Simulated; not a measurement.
# Bi2Te2Pb2S3 (P-3m1): the gap under strain at three levels

Aim: how the gap of Bi2Te2Pb2S3 (P-3m1) follows strain, by a semilocal functional, a hybrid and G0W0.

Program: an electronic-structure code. Level of theory: a semilocal functional, HSE06 and G0W0, plane waves, PAW. Results are calculated unless marked as measured.

## 1. The starting structure

It takes space group P-3m1 (No. 164, trigonal). The conventional cell has a = 4.258 Å, b = 4.258 Å, c = 16.943 Å, α = 90.00°, β = 90.00°, γ = 120.00°. Nearest to Bi lie 3 S at 3.02 Å and 3 Te at 3.04 Å. Nearest to Te lie 3 Bi at 3.04 Å. Nearest to Pb lie 6 S at 2.99 to 3.00 Å. S has 3 Pb at 2.99 Å and 3 Bi at 3.02 Å nearest. Nearest to S lie 6 Pb at 3.00 Å. Farther neighbours and most contacts between anions are not listed.

The start is a cell from the Crystallography Open Database. Spin-orbit coupling is left out unless a step names it.

## 2. Unstrained: relaxing the ions

A relaxation at this level of theory: leftover forces would pass straight into the levels.

This step: DFT, PBE, plane waves, PAW; PAW set soft_1.

Input file input.yaml:

```yaml
crystal:
  lattice:
    - [4.25788, 0.0, 0.0]
    - [-2.12894, 3.6874322463, 0.0]
    - [0.0, 0.0, 16.9431]
  atoms:
    - { symbol: Bi, position: [0.0, 0.0, 0.19477] }
    - { symbol: Bi, position: [0.0, 0.0, 0.80523] }
    - { symbol: Te, position: [0.3333333333, 0.6666666667, 0.9106] }
    - { symbol: Te, position: [0.6666666667, 0.3333333333, 0.0894] }
    - { symbol: Pb, position: [0.3333333333, 0.6666666667, 0.60123] }
    - { symbol: Pb, position: [0.6666666667, 0.3333333333, 0.39877] }
    - { symbol: S, position: [0.3333333333, 0.6666666667, 0.29817] }
    - { symbol: S, position: [0.6666666667, 0.3333333333, 0.70183] }
    - { symbol: S, position: [0.0, 0.0, 0.5] }
kpoints:
  mp_grid: { grid: [6, 6, 2] }
hamiltonian:
  xc: pbe
  pseudopotentials: { kind: paw, paw: { folder: soft_1 } }
scf:
  occupations: { method: fermi_dirac, width: 0.02 }
relax:
  f_tol: 0.01
```

On the command line:

```sh
> dft run input.yaml --threads 2 --pin off --max-ram 92160MiB --backend cuda --events-out ev --progress --plain --runs-dir out --devices 1 --max-vram 13GiB
```

Numbers of over 12 decimals in the logs are rounded to 6 here.

What it wrote:

```text
GPUs: using 1 of 1 available (devices: 1).
Engine: dft, x86_64-unknown-linux-gnu
Pseudopotentials: kind: paw
Pseudopotential: Bi, paw, valence charge 15, recommended cutoff 420 eV (normal), soft_1/Bi.paw
Pseudopotential: Te, paw, valence charge 16, recommended cutoff 420 eV (normal), soft_1/Te.paw
Pseudopotential: Pb, paw, valence charge 14, recommended cutoff 420 eV (normal), soft_1/Pb.paw
Pseudopotential: S, paw, valence charge 6, recommended cutoff 420 eV (normal), soft_1/S.paw
Functional definition: PBE
  parameter kappa = 0.804
  parameter beta = 0.066725
  exchange = pbe_x(kappa = kappa, mu = beta*pi^2/3)
  correlation = pbe_c(beta = beta)
device memory: the entry about to start is reckoned to put 3.2 GiB on a device that reports 58.3 GiB free (of which the cap on the GPU budget leaves the run 13.0 GiB)
GPU FFT provider: cuFFT
GPU libraries: cuBLAS 13.8.2, cuFFT 12.4.0, cuSOLVER 12.3.4
Crystal: 9 atoms, lattice volume = 266.018 Å³
Basis set: ecut = 420 eV, 5175 PW (Γ), exchange–correlation on 60×60×240 points (8 copies of the dense FFT grid, shifted against one another)
Bands: 65, of which v1, the nominal top of the filled ones, is band 54 counted from 1 (53 counted from 0)
Symmetry: 12 space group operations
Space group: P-3m1 (ITA 164), of the structure as read, at distance tolerance 6.4e-5 Å
k-points: 14 of 72
Non-local potential: Bi, projectors of the file, l = 0: 2, l = 1: 2, l = 2: 2, l = 3: 1
Non-local potential: Te, projectors of the file, l = 0: 2, l = 1: 2, l = 2: 2, l = 3: 1
Non-local potential: Pb, projectors of the file, l = 0: 2, l = 1: 2, l = 2: 2, l = 3: 1
Non-local potential: S, projectors of the file, l = 0: 2, l = 1: 2, l = 2: 1
PAW form: soft (Blöchl's): semilocal exchange-correlation on the pseudo side does not see the compensation charge
PAW one-centre angular grid: Bi, 590 points (default); XC on 64 Gauss nodes
PAW one-centre angular grid: Te, 590 points (default); XC on 64 Gauss nodes
PAW one-centre angular grid: Pb, 590 points (default); XC on 64 Gauss nodes
PAW one-centre angular grid: S, 110 points (default); XC on 64 Gauss nodes
Initial density: superposition of atomic densities (chi_scale 0.1, normalization cell, long waves of neutral atoms (reshape's long-wave potential 3.62 eV rms, cloud 2.94 Å wide))
Initial wavefunctions: pseudopotential atomic-orbital guess
GPU buffer pool allocated for 108000 grid points (all kernels)
GPU transforms: local potential and band sums: pruned to the plane-wave sphere, on 30×30×120
Functional: x = pbe(κ = 0.804, μ = 0.219515), c = pbe(β = 0.066725)
SCF iter   1: F=—  HF=-65287.145776 eV  |F-HF|=—  |Δ(HF+E_count)|=         —  Δρ=2.48e-2  dr2=5.37e0  ethr=3.10e-3  ⟨swp⟩=7.4  Hψ=3817  notcnv=0  defer=1
[...]
SCF iter   6: F=—  HF=-65286.057141 eV  |F-HF|=—  |Δ(HF+E_count)|=   1.98e-4  Δρ=6.71e-5  dr2=2.42e-5  ethr=1.99e-7  ⟨swp⟩=2.4  Hψ=1435  notcnv=0  defer=54
SCF iter   7: F=-65286.057169 eV  HF=-65286.057167 eV  |F-HF|=1.94e-6  |Δ(HF+E_count)|=   2.64e-5  Δρ=1.98e-5  dr2=1.93e-6  ethr=2.31e-9  ⟨swp⟩=4.0  Hψ=3762  notcnv=0
SCF 1 converged in 7 iterations: F = -65286.057169 eV  dr2 = 1.93e-6
[...]
relax step   1: F+E_penalty+E_count = -65286.05716924 eV  Δ(F+E_penalty+E_count) = +0.000e0 eV  max|allowed force component| = 4.538e-2 eV/Å  Δτ_max = 0.0000 Å  (7 SCF iters, dr2 threshold 2.50e-6 eV, accepted)
[...]
relax step   2: F+E_penalty+E_count = -65286.05699149 eV  Δ(F+E_penalty+E_count) = +1.777e-4 eV  max|allowed force component| = 5.467e-2 eV/Å  Δτ_max = 0.0263 Å  (6 SCF iters, dr2 threshold 1.29e-7 eV, rejected (line search))
[...]
relax step   5: F+E_penalty+E_count = -65286.05791572 eV  Δ(F+E_penalty+E_count) = -7.455e-4 eV  max|allowed force component| = 1.107e-3 eV/Å  Δτ_max = 0.0131 Å  (6 SCF iters, accepted)
SCF converged after 6 iterations
Free energy (F): -65286.057916 eV
Harris-Foulkes:  -65286.057916 eV  (|F-HF|=1.62e-8)
Internal energy: -65286.057915 eV  (E = F + TS)
E sigma→0 (E₀):  -65286.057915 eV
Entropy (-TS):   -0.000001 eV (-0.000 meV/atom)
Fermi energy:    8.545879 eV
--- Per-component energies (eV) ---
  E_band       = -880.769342
  E_kinetic    = 1744.913852
  E_local      = -8960.624008  (includes V_loc(G=0)·N_el)
  E_nonlocal   = 1662.174368
  E_hartree    = 3798.442469
  E_xc         = -1228.625830
  E_vxc        = -991.640091  (∫ρ·V_xc dr)
  E_paw        = -53270.400657  (= ΣΔE_a)
  E_vpaw       = -1932.477348  (= ΣTr[D̂ρ^β])
  E_aug_tail   = 0.000576  (compensation charges beyond the density's cutoff)
  E_ewald      = -9031.938686
  E_smearing   = -0.000001  (= −TS)
  E_closure    = -0.000000  (closes the sum)
  Σ components = -65286.057916   (vs F -65286.057916, Δ=0.00e0)
--- Forces (eV/Å), atoms counted from 1 ---
  atom   1  Bi    -0.00000000     0.00000000     0.00005953
  atom   2  Bi    -0.00000000    -0.00000000    -0.00005953
  atom   3  Te     0.00000000    -0.00000000    -0.00110677
  atom   4  Te     0.00000000     0.00000000     0.00110677
  atom   5  Pb     0.00000000     0.00000000     0.00063653
  atom   6  Pb     0.00000000    -0.00000000    -0.00063653
  atom   7  S      0.00000000     0.00000000    -0.00024833
  atom   8  S      0.00000000    -0.00000000     0.00024833
  atom   9  S      0.00000000     0.00000000     0.00000000
  max |Σ_I F_I| component: 8.10e-18 eV/Å
--- Relaxed structure (5 steps of the walk, 3 accepted, 0 SCFs on fresh bases) ---
  F+E_penalty+E_count = -65286.05791572 eV   max|allowed force component| = 1.107e-3 eV/Å
  atoms:
    - { symbol: Bi, position: [1.4990301827113835e-19, 0, 0.195279] }
    - { symbol: Bi, position: [-1.4990301827113827e-19, 0, 0.804721] }
    - { symbol: Te, position: [0.333333, 0.666667, 0.910473] }
    - { symbol: Te, position: [0.666667, 0.333333, 0.089527] }
    - { symbol: Pb, position: [0.333333, 0.666667, 0.601100] }
    - { symbol: Pb, position: [0.666667, 0.333333, 0.398900] }
    - { symbol: S, position: [0.333333, 0.666667, 0.298943] }
    - { symbol: S, position: [0.666667, 0.333333, 0.701057] }
    - { symbol: S, position: [0, 0, 0.5] }
```

Run time: 13 s. Hardware: 1 × NVIDIA H100 80GB HBM3 (shared by 6 runs) with 2 threads of AMD EPYC 7R13 (Zen 3), shared host; peak memory 1 GiB; 18 s of CPU time.

The steps of the relaxation:

```csv
step,energy less that of the first step (eV),largest force component (eV/Å)
1,0.0000,0.0454
2,0.0002,0.0547
3,0.0000,0.0454
4,0.0002,0.0547
5,-0.0007,0.0011
```

Relaxation steps 2, 4 were tried and not accepted.

Forces are held to the 12 operations that the run works with; a distortion that breaks them can't arise in this run.

The atoms that moved most (Å):

```csv
atom,dx,dy,dz,length
S8,0.000,0.000,-0.013,0.013
S7,0.000,0.000,0.013,0.013
Bi2,0.000,0.000,-0.009,0.009
Bi1,0.000,0.000,0.009,0.009
```

## 3. Unstrained: PBE

Input file input.yaml:

```yaml
crystal:
  lattice:
    - [4.25788, 0.0, 0.0]
    - [-2.12894, 3.6874322463, 0.0]
    - [0.0, 0.0, 16.9431]
  atoms:
    - { symbol: Bi, position: [0.0, 0.0, 0.1952789697] }
    - { symbol: Bi, position: [0.0, 0.0, 0.8047210303] }
    - { symbol: Te, position: [0.3333333333, 0.6666666667, 0.9104725377] }
    - { symbol: Te, position: [0.6666666667, 0.3333333333, 0.0895274623] }
    - { symbol: Pb, position: [0.3333333333, 0.6666666667, 0.6011004] }
    - { symbol: Pb, position: [0.6666666667, 0.3333333333, 0.3988996] }
    - { symbol: S, position: [0.3333333333, 0.6666666667, 0.2989432599] }
    - { symbol: S, position: [0.6666666667, 0.3333333333, 0.7010567401] }
    - { symbol: S, position: [0.0, 0.0, 0.5] }
kpoints:
  mp_grid: { grid: [6, 6, 2] }
  band_path:
    path:
      - [0.0, 0.0, 0.0]
      - [0.5, 0.0, 0.0]
      - [0.33333333, 0.33333333, 0.0]
      - [0.0, 0.0, 0.5]
      - [0.5, 0.0, 0.5]
      - [0.33333333, 0.33333333, 0.5]
    npoints: 1
hamiltonian:
  xc: pbe
  pseudopotentials: { kind: paw, paw: { folder: soft_1 } }
scf:
  occupations: { method: fermi_dirac, width: 0.02 }
  n_extra_bands: 7
output:
  eigenvalues: true
  forces: true
  stress: true
```

What it wrote:

```text
[...]
GPUs: using 1 of 1 available (devices: 1).
[...]
GPU FFT provider: cuFFT
GPU libraries: cuBLAS 13.8.2, cuFFT 12.4.0, cuSOLVER 12.3.4
Crystal: 9 atoms, lattice volume = 266.018 Å³
Basis set: ecut = 420 eV, 5175 PW (Γ), exchange–correlation on 60×60×240 points (8 copies of the dense FFT grid, shifted against one another)
Bands: 61, of which v1, the nominal top of the filled ones, is band 54 counted from 1 (53 counted from 0)
Symmetry: 12 space group operations
[...]
k-points: 14 of 72
[...]
GPU buffer pool allocated for 108000 grid points (all kernels)
[...]
SCF iter   1: F=—  HF=-65287.137834 eV  |F-HF|=—  |Δ(HF+E_count)|=         —  Δρ=2.48e-2  dr2=5.30e0  ethr=3.10e-3  ⟨swp⟩=7.8  Hψ=3637  notcnv=0
[...]
SCF iter   9: F=-65286.057916 eV  HF=-65286.057916 eV  |F-HF|=3.00e-8  |Δ(HF+E_count)|=   2.89e-7  Δρ=2.59e-6  dr2=3.74e-8  ethr=9.26e-11  ⟨swp⟩=12.6  Hψ=4366  notcnv=0
SCF 1 converged in 9 iterations: F = -65286.057916 eV  dr2 = 3.74e-8
[...]
NSCF: frozen V_eff on 6 k-points
SCF converged after 9 iterations
Free energy (F): -65286.057916 eV
[...]
Internal energy: -65286.057915 eV  (E = F + TS)
E sigma→0 (E₀):  -65286.057915 eV
Entropy (-TS):   -0.000001 eV (-0.000 meV/atom)
Fermi energy:    8.545878 eV
[...]
--- Forces (eV/Å), atoms counted from 1 ---
  atom   1  Bi     0.00000000     0.00000000     0.00004068
  atom   2  Bi     0.00000000    -0.00000000    -0.00004068
  atom   3  Te    -0.00000000    -0.00000000    -0.00111447
  atom   4  Te     0.00000000     0.00000000     0.00111447
  atom   5  Pb     0.00000000     0.00000000     0.00078053
  atom   6  Pb     0.00000000    -0.00000000    -0.00078053
  atom   7  S     -0.00000000     0.00000000    -0.00021535
  atom   8  S      0.00000000     0.00000000     0.00021535
  atom   9  S     -0.00000000    -0.00000000     0.00000000
  max |Σ_I F_I| component: 5.78e-18 eV/Å
--- Stress (GPa, compression-positive) ---
        0.935954       0.000000       0.000000
        0.000000       0.935954       0.000000
        0.000000       0.000000       1.037783
  P = ⅓ Tr σ = 0.9699 GPa (9.699 kbar)
--- Band table (eV; the first three rows and the last of 14) ---
  k-point 0: bands = [... 50 lower, 7.4931, 7.5499, 7.5499, 8.3517, 8.7401, 9.6568, 9.8308, 9.8308, ... 3 higher]
  k-point 1: bands = [... 50 lower, 7.5379, 7.5379, 7.7730, 8.0331, 9.1166, 9.3830, 9.9653, 9.9653, ... 3 higher]
  k-point 2: bands = [... 50 lower, 7.3639, 7.4241, 7.4529, 8.0082, 9.4967, 9.8828, 10.2414, 10.4636, ... 3 higher]
  k-point 13: bands = [... 50 lower, 7.0787, 7.0825, 7.2173, 7.2173, 10.3140, 10.3140, 10.7430, 11.0325, ... 3 higher]
```

Run time: 7.9 s. Hardware: 1 × NVIDIA H100 80GB HBM3 (shared by 6 runs) with 2 threads; peak memory 1 GiB.

Reading the cycles: dr2 is the Hartree energy of the density residual (eV), the measure of convergence; HF is the Harris–Foulkes estimate of the energy, which meets the free energy F at convergence.

This step gave:

```
pressure             : 0.9699 GPa
gap                  : 0.3884 eV
valence top at       : Γ
conduction bottom at : Γ
least direct gap     : 0.3884 eV
```

The gap is direct, at Γ.

## 4. Unstrained: G0W0

G0W0 replaces the xc potential by the self-energy, built once from these orbitals. Only a window of levels is corrected, while the sums run over the empty bands that the input names. This step takes PAW set soft_1 files.

This step: G0W0 on PBE, plane waves, PAW; PAW set soft_1.

input.yaml, the sections that differ from step 3:

```yaml
kpoints:
  mp_grid: { grid: [6, 6, 2] }
scf:
  occupations: { method: fixed }
gw:
  n_empty_bands: 1000
  ecut_chi: 140.0
  qp_bands: [v3, c3]
  qp_kpoints: band_edges
  screening: { model: contour_deformation }
# crystal, hamiltonian: as in step 3
# output: removed
```

What it wrote:

```text
GPUs: using 1 of 1 available (devices: 1).
[...]
GPU FFT provider: cuFFT
GPU libraries: cuBLAS 13.8.2, cuFFT 12.4.0, cuSOLVER 12.3.4
Crystal: 9 atoms, lattice volume = 266.018 Å³
Basis set: ecut = 420 eV, 5175 PW (Γ)
Bands: 65, of which v1, the nominal top of the filled ones, is band 54 counted from 1 (53 counted from 0)
Symmetry: 12 space group operations
[...]
k-points: 14 of 72
[...]
GPU buffer pool allocated for 108000 grid points (all kernels)
[...]
SCF iter   1: F=—  HF=-65287.138952 eV  |F-HF|=—  |Δ(HF+E_count)|=         —  Δρ=2.48e-2  dr2=5.32e0  ethr=3.10e-3  ⟨swp⟩=5.0  Hψ=3121  notcnv=0  defer=96
[...]
SCF iter  10: F=-65286.057985 eV  HF=-65286.057985 eV  |F-HF|=2.98e-8  |Δ(HF+E_count)|=   8.39e-7  Δρ=2.90e-6  dr2=3.87e-8  ethr=9.26e-11  ⟨swp⟩=12.6  Hψ=4363  notcnv=0
SCF 1 converged in 10 iterations: F = -65286.057985 eV  dr2 = 3.87e-8
[...]
G₀W₀ screening: q 1/14
[... further progress lines ...]
SCF converged after 10 iterations
Free energy (F): -65286.057985 eV
[...]
Internal energy: -65286.057985 eV  (E = F + TS)
E sigma→0 (E₀):  -65286.057985 eV
Fermi energy:    8.351685 eV
[...]
--- Band table (eV; the first three rows and the last of 14) ---
  k-point 0: bands = [... 50 lower, 7.4931, 7.5499, 7.5499, 8.3517, 8.7401, 9.6568, 9.8308, 9.8308, ... 7 higher]
  k-point 1: bands = [... 50 lower, 7.5379, 7.5379, 7.7730, 8.0331, 9.1167, 9.3830, 9.9653, 9.9653, ... 7 higher]
  k-point 2: bands = [... 50 lower, 7.3639, 7.4241, 7.4529, 8.0082, 9.4967, 9.8828, 10.2414, 10.4636, ... 7 higher]
  k-point 13: bands = [... 50 lower, 7.0787, 7.0825, 7.2173, 7.2173, 10.3140, 10.3140, 10.7430, 11.0325, ... 7 higher]
--- G₀W₀: contour deformation, 8 samples at zero and on the imaginary axis and 1 off it, 72 q-points, 1000 empty bands' worth ---
  eigenvalues of the whole cell's RPA ε∞ on this k-mesh (on a slab, of 1 + 4πα/V) = 18.2580, 18.2580, 21.5081; static W/v taken at q = 0 is 0.052886
  bands read: the sum over 1054 bands ends inside a degenerate multiplet in 1 slot, whose members it reads at an even weight; the widest, k=1: bands 1054 to 1055 (counted from 1) at 1/2 each
  gw.qp_kpoints: band_edges: 11 of 14 stored k-points solved, in 1 pass; an edge of the gap read off the rows below is read off those points alone
    valence top: of the k-points left out ik 9 came nearest to being solved in a further pass, in band 54 (counted from 1, as in the quasiparticle table): it holds the edge there only if its correction is more favourable than any solved in that band by at least 0.650 eV; those differ by 0.087 eV
    conduction bottom: of the k-points left out ik 10 came nearest to being solved in a further pass, in band 55 (counted from 1, as in the quasiparticle table): it holds the edge there only if its correction is more favourable than any solved in that band by at least 1.031 eV; those differ by 0.102 eV
  `?` marks the rows in doubt; gw_qp.tsv's column doubts and the gw_qp event give each row's grounds
    ik  band        ε_KS         Σx   Σc(E_QP)       V_xc       Z   E_QP_lin       E_QP  E_QP is
     0    52      7.5499   -15.6040     1.0326   -14.0813  0.7409     7.0666     7.0598  root
     0    53      7.5499   -15.6040     1.0326   -14.0813  0.7409     7.0666     7.0598  root
     0    54      8.3517   -15.8323     0.3355   -15.0728  0.7506     7.9506     7.9277  root
     0    55      8.7401    -8.8654    -3.1544   -11.9077  0.7756     8.6282     8.6279  root
     0    56      9.6568   -10.0292    -3.2675   -13.2078  0.7582     9.5682     9.5678  root
     0    57      9.8308    -9.5839    -3.3061   -12.8480  0.7619     9.7889     9.7888  root
     1    52      7.5379   -15.5323     1.0139   -14.0291  0.7413     7.0556     7.0487  root
     1    53      7.7730   -16.2972     0.6095   -15.3337  0.7446     7.4021     7.4189  root ?
     1    54      8.0331   -14.0939     0.0696   -13.6635  0.7548     7.6514     7.6723  root ?
     1    55      9.1167    -9.9449    -2.8965   -12.6928  0.7666     8.9684     8.9680  root
[...]
12    54      7.5618   -16.8060     1.2940   -15.0640  0.7317     7.1267     7.1137  root
    12    55     10.0292    -9.1355    -3.4970   -12.5860  0.7624     9.9827     9.9826  root
    12    56     10.0292    -9.1355    -3.4970   -12.5860  0.7624     9.9827     9.9826  root
    12    57     10.3888    -8.8494    -3.6397   -12.4612  0.7621    10.3609    10.3609  root
```

The job ended after 4.1 min (1 × NVIDIA H100 80GB HBM3 (shared by 6 runs) with 2 threads; peak memory 5 GiB).

Numbers from this step:

```yaml
bands_summed: 1054
rpa_eps_infinity_on_this_mesh_eigenvalues: 18.26, 18.26, 21.51
plane_waves_in_the_screening_matrix: 951
q_points_in_the_mesh: 72
g0w0_gap_on_the_mesh: 0.7001 eV
k_of_the_valence_top: 0, 0, 0
k_of_the_conduction_bottom: 0, 0, 0
starting_gap_on_the_mesh: 0.3884 eV
z_at_the_valence_top: 0.7506
z_at_the_conduction_bottom: 0.7756
least_direct_g0w0_gap_on_the_computed_points: 0.7001 eV
```

The gap on the mesh goes from 0.39 eV to 0.70 eV, a correction of +0.31 eV. Between the two edge states, bare exchange in place of the xc potential would open the gap by 3.80 eV, and correlation takes back 3.49 eV.

[end of part 1 of 4]

[Paths, hosts, dates, memory and timing lines, banners, echoed tables and standing remarks are left out of the program output.]

[Logs are printed without paths, hosts, clocks, repeated set-up lines and the standing remarks that a program may print on its own settings, such as how far it seeks lower states.]

[Runs of the session that timed out or met a known fault of the program may be left out.]

[Cells called generated may have been cut or substituted from an entry of the Crystallography Open Database or the Materials Project.]

[Hosts, paths, dates, database ids (printed as entryN), source tags and the programs' standing remarks are cut or masked in the printed files.]
